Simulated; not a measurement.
# Polarisability and absorbance of two-dimensional PdS2 (model structure)

A sheet has no bulk dielectric constant, so the results for PdS2 (model structure) are given per area. The cell was made here by substitution or stacking, whether or not such a phase is known.

Method: DFT, PBE, plane-wave PAW, default files, scalar-relativistic, independent-particle optical response without local fields.

Report form: the programs' logs are mostly left out.

### Step 1. Starting point

The cell holds 3 atoms: 1 Pd and 2 S. Cell: a = 3.658 Å, b = 6.337 Å, c = 28.260 Å, α = 90.0°, β = 90.0°, γ = 30.0°. All Ni replaced by Pd in a single layer of NiS2. Vacuum lies along c. The height across the vacuum is the one that the program set for its solve, not the one typed.

### Step 2. Relaxation

The structure was built or cut out here, so it is relaxed before any spectrum is computed.

This step: DFT, PBE, plane-wave PAW, default files, scalar-relativistic, relaxation.

Contents of input.yaml:

```yaml
crystal:
  lattice:
    - [3.65838232, 0.0, 0.0]
    - [5.48757347, 3.16825202, 0.0]
    - [0.0, 0.0, 18.1434411]
  atoms:
    - { symbol: Pd, position: [0.0, 0.0, 0.5] }
    - { symbol: S, position: [0.0, 0.33333333, 0.56145684] }
    - { symbol: S, position: [0.0, 0.33333333, 0.43854316] }
  periodic: [true, true, false]
kpoints:
  mp_grid: { grid: [14, 14, 1] }
scf:
  occupations: { method: fermi_dirac, width: 0.05 }
hamiltonian:
  xc: pbe
  pseudopotentials: { kind: paw }
output:
  forces: true
  stress: true
relax:
  f_tol: 0.02
  max_steps: 50
  cell: {}
```

Run with:

```
> dft run input.yaml --threads 4 --pin off --max-ram 8192MiB --backend cpu --events-out ev --progress --plain --runs-dir out
```

It took 20 s on 4 threads of AMD EPYC 7R43, shared host; peak memory 0.73 GiB; 73 s of CPU time.

With the open boundary the program solves in a cell lengthened to 28.3 Å along the normal; volumes below are of that cell.

Relaxation path:

| step | energy less that of the first step (eV) | largest force component (eV/Å) | volume (Å³) |
| --- | --- | --- | --- |
| 1 | 0.0000 | 0.1497 | 327.55 |
| 2 | -0.1578 | 0.4976 | 345.78 |
| 3 | -0.0543 | 3.1774 | 379.40 |
| 4 | -0.2445 | 0.4540 | 361.91 |
| 5 | -0.2698 | 0.0162 | 372.17 |
| 6 | -0.2699 | 0.0100 | 373.33 |
| 7* | -0.2718 | 0.0105 | 373.33 |

Relaxation steps marked * repeat the geometry before them on a plane-wave basis chosen anew for their cell, so energy and pressure can jump there. Relaxation step 3 was tried and not accepted.

Forces are held to the 12 operations that the run works with; a distortion that breaks them can't arise in this run.

| cell as run | before | after | change |
| --- | --- | --- | --- |
| a (Å) | 3.658 | 3.906 | +6.8 % |
| b (Å) | 6.337 | 6.765 | +6.8 % |

The atoms that moved most (Å, along periodic axes as changes of fractional coordinates times the final cell, across vacuum about the mean position):

| atom | dx | dy | dz | length |
| --- | --- | --- | --- | --- |
| S2 | 0.000 | 0.000 | -0.074 | 0.074 |
| S3 | 0.000 | 0.000 | 0.074 | 0.074 |

Final coordinates:

```xyz
3
Lattice="3.9057 0.0000 0.0000 5.8585 3.3824 0.0000 0.0000 0.0000 28.2602" Properties=species:S:1:pos:R:3
Pd    0.0000    0.0000    9.0717
S     1.9528    1.1275   10.1125
S     1.9528    1.1275    8.0310
```

The relaxation ends with a largest force component of 0.010 eV/Å.

### Step 3. Ground state and bands

First the ground state: is it a metal or has it a gap?

This step: DFT, PBE, plane-wave PAW, default files, scalar-relativistic, ground state.

The cell differs from the one that the last finished run ended in (c 28.260 → 17.080 Å).

Contents of input.yaml:

```yaml
crystal:
  lattice:
    - [3.9056581459, 6.2e-09, 0.0]
    - [5.8584872135, 3.3823991821, 0.0]
    - [0.0, 0.0, 17.08]
  atoms:
    - { symbol: Pd, position: [0.0, 0.0, 0.5] }
    - { symbol: S, position: [0.0, 0.3333333333, 0.5609341307] }
    - { symbol: S, position: [0.0, 0.3333333333, 0.4390658693] }
kpoints:
  mp_grid: { grid: [13, 13, 1] }
  band_path:
    path:
      - [0.0, 0.0, 0.0]
      - [0.0, -0.5, 0.0]
      - [0.33333333, 0.0, 0.0]
      - [0.0, 0.0, 0.0]
    npoints: 20
scf:
  occupations: { method: fermi_dirac, width: 0.05 }
  n_extra_bands: 7
hamiltonian:
  xc: pbe
  pseudopotentials: { kind: paw }
output:
  forces: true
  stress: true
  populations: true
  write_bands: true
```

The job ended after 4.6 s (4 threads; peak memory 0.63 GiB).

Numbers from this step:

```
free energy         : -8776.7711 eV
Fermi energy        : -0.6087 eV
electrons           : 30
symmetry operations : 12
gap on the path     : 0 eV
```

There are states at the Fermi level within the smearing, so the occupations stay smeared and the carriers get a Drude term. The cell is left with forces up to 0.01 eV/Å after its relaxation.

Electronic bands along the path, in eV, zero at the Fermi level; # counts the bands kept:

| point | #7 | #8 | #9 | #10 | #11 | #12 | #13 | #14 |
| --- | --- | --- | --- | --- | --- | --- | --- | --- |
| Γ | -1.98 | -0.02 | -0.02 | 0.01 | 0.01 | 1.10 | 1.53 | 3.76 |
| halfway | -2.37 | -1.54 | -1.02 | -0.94 | 0.43 | 1.61 | 3.29 | 4.44 |
| M | -2.83 | -2.53 | -1.98 | -1.54 | 0.79 | 2.24 | 3.88 | 5.55 |
| halfway | -3.01 | -2.83 | -1.92 | -1.85 | 0.70 | 2.30 | 4.85 | 5.68 |
| K | -2.89 | -2.64 | -2.54 | -1.94 | 0.65 | 2.35 | 5.88 | 6.04 |
| halfway | -2.48 | -1.84 | -1.30 | -1.15 | 0.47 | 1.77 | 4.00 | 4.65 |
| Γ | -1.98 | -0.02 | -0.02 | 0.01 | 0.01 | 1.10 | 1.53 | 3.76 |

### Step 4. Spectrum

With the density converged, the vertical transitions are summed over the zone.

This step: DFT, PBE, plane-wave PAW, default files, scalar-relativistic, independent-particle optical response without local fields.

input.yaml, the sections that differ from step 3:

```yaml
kpoints:
  mp_grid: { grid: [18, 18, 1] }
scf:
  occupations: { method: fermi_dirac, width: 0.05 }
output:
  optics:
    e_range: [0, 20]
    de: 0.05
    sigma: 0.15
    drude_damping: 0.05
    nscf_kmesh: { grid: [33, 33, 1] }
    bands: { spectra_wanted_up_to: 20 }
# crystal, hamiltonian: as in step 3
```

Wall time 2.1 min (4 threads); peak memory 2.6 GiB; 8.5 min of CPU time.

Read-outs, printed or worked out from the files:

| Quantity | Value |
| --- | --- |
| strongest absorbance peak | 9.216 eV |
| peak absorbance | 15.15 % |
| bands summed | 98 |
| spectra valid up to | 27.67 eV |
| program's estimate of the k-sum error in Im epsilon | 0.02 % |
| electrons in the f-sum | 18.52 |

The absorbance of the free sheet, E ∥ x or y has structure finer than the step of the table below, so its rows give means over 0.5 eV, whole bins alone (the curve runs from 0.3 to 20 eV). Peaks (eV: height): 2.30: 11.2, 5.80: 6.96, 6.55: 9.60, 9.20: 15.1, 11.35: 9.79, 12.45: 9.93, 13.15: 7.74.

The absorbance of the free sheet, E ∥ x or y by photon energy; means over each step:

photon energy (eV), absorbance of the free sheet, E ∥ x or y (%) and a bar from the least value:
```
      1.0        3.3 #####
      1.5        4.7 ##########
      2.0        7.7 ###################
      2.5        7.8 ###################
      3.0        1.9 #
      3.5        1.6 
      4.0        4.8 ##########
      4.5        4.3 #########
      5.0        3.4 ######
      5.5        5.3 ############
      6.0        5.5 ############
      6.5        7.9 ####################
      7.0        7.6 ###################
      7.5        6.7 ################
      8.0        6.6 ################
      8.5        7.9 ####################
      9.0       11.0 #############################
      9.5       11.1 ##############################
     10.0        8.3 #####################
     10.5        7.6 ###################
     11.0        8.6 ######################
     11.5        8.4 #####################
     12.0        7.2 #################
     12.5        8.4 #####################
     13.0        6.8 ################
     13.5        7.4 ##################
     14.0        5.6 #############
     14.5        4.1 ########
     15.0        5.9 ##############
     15.5        4.8 ##########
     16.0        3.7 #######
     16.5        3.1 #####
     17.0        2.9 ####
     17.5        3.1 #####
     18.0        2.7 ###
     18.5        2.5 ###
     19.0        2.8 ####
     19.5        1.9 #
```

The Im polarisability per area, E ∥ x or y has structure finer than the step of the table below, so its rows give means over 1 eV, whole bins alone (the curve runs from 0.3 to 20 eV). Peaks (eV: height): 2.3: 8.67, 4.2: 2.72, 6.5: 2.55, 9.2: 3.06.

Im polarisability per area, E ∥ x or y against photon energy; means over each step:

photon energy (eV), Im polarisability per area, E ∥ x or y (Å) and a bar:
```
        1        5.7 ##########################
        2        6.5 ##############################
        3        1.5 ######
        4        1.7 #######
        5        1.2 #####
        6        1.7 #######
        7        1.9 ########
        8        1.5 ######
        9        2.1 #########
       10        1.4 ######
       11        1.4 #####
       12        1.1 ####
       13        0.9 ###
       14        0.7 ##
       15        0.6 ##
       16        0.4 #
       17        0.3 
       18        0.2 
       19        0.2
```

The Re polarisability per area, E ∥ x or y by photon energy:

| photon energy (eV) | Re polarisability per area, E ∥ x or y (Å) |
| --- | --- |
| 0.5 | 3.30 |
| 1.0 | 3.37 |
| 1.5 | 3.57 |
| 2.0 | 2.57 |
| 2.5 | -3.95 |
| 3.0 | -1.51 |
| 3.5 | 0.533 |
| 4.0 | 1.54 |
| 4.5 | -0.198 |
| 5.0 | 0.794 |
| 5.5 | 1.10 |
| 6.0 | 0.223 |
| 6.5 | 1.13 |
| 7.0 | -0.0290 |
| 7.5 | 0.206 |
| 8.0 | 0.255 |
| 8.5 | 0.361 |
| 9.0 | 0.934 |
| 9.5 | -0.862 |
| 10.0 | -0.558 |
| 10.5 | -0.421 |
| 11.0 | -0.420 |
| 11.5 | -0.874 |
| 12.0 | -0.405 |
| 12.5 | -0.857 |
| 13.0 | -0.516 |
| 13.5 | -0.721 |
| 14.0 | -0.934 |
| 14.5 | -0.604 |
| 15.0 | -0.600 |
| 15.5 | -0.732 |
| 16.0 | -0.685 |
| 16.5 | -0.617 |
| 17.0 | -0.543 |
| 17.5 | -0.472 |
| 18.0 | -0.502 |
| 18.5 | -0.441 |
| 19.0 | -0.468 |
| 19.5 | -0.444 |
| 20.0 | -0.376 |

### Step 5. Outcome

- gap on the path: 0 eV
- strongest absorbance peak: 9.22 eV
- peak absorbance: 15.1 %

**Reading.** At this level (PBE, independent particles) the PdS2 sheet is metallic or nearly so and absorbs 10.8 % of green light at normal incidence. In the base run the highest peak of the absorbance, the carriers’ rise at the lowest energies apart, is 15.1 % of normally incident light, at 9.22 eV (E ∥ x, up to 20 eV). The carriers' damping of 0.05 eV is typed, not computed; it shapes the response at the lowest energies. The run has no spin polarisation; magnetic order or correlation, untested here, could change the spectrum. In the base run the cell is 17.1 Å high, and the in-plane polarisability is (ε − 1) times that height over 4π; a run in another cell uses its own height. Bands touch or overlap by little at this level, so the carriers are few and their weight hangs on smearing, mesh and functional. The Fermi-Dirac width of 0.05 eV acts as an electron temperature of 580 K in the carriers' term. Besides steps told in other documents, this task had 1 step that ran out of time; those not told in a step above aren't shown.

[Logs are printed without paths, hosts, clocks, repeated set-up lines and the standing remarks that a program may print on its own settings, such as how far it seeks lower states.]

[Hosts, paths, dates, database ids (printed as entryN), source tags and the programs' standing remarks are cut or masked in the printed files.]
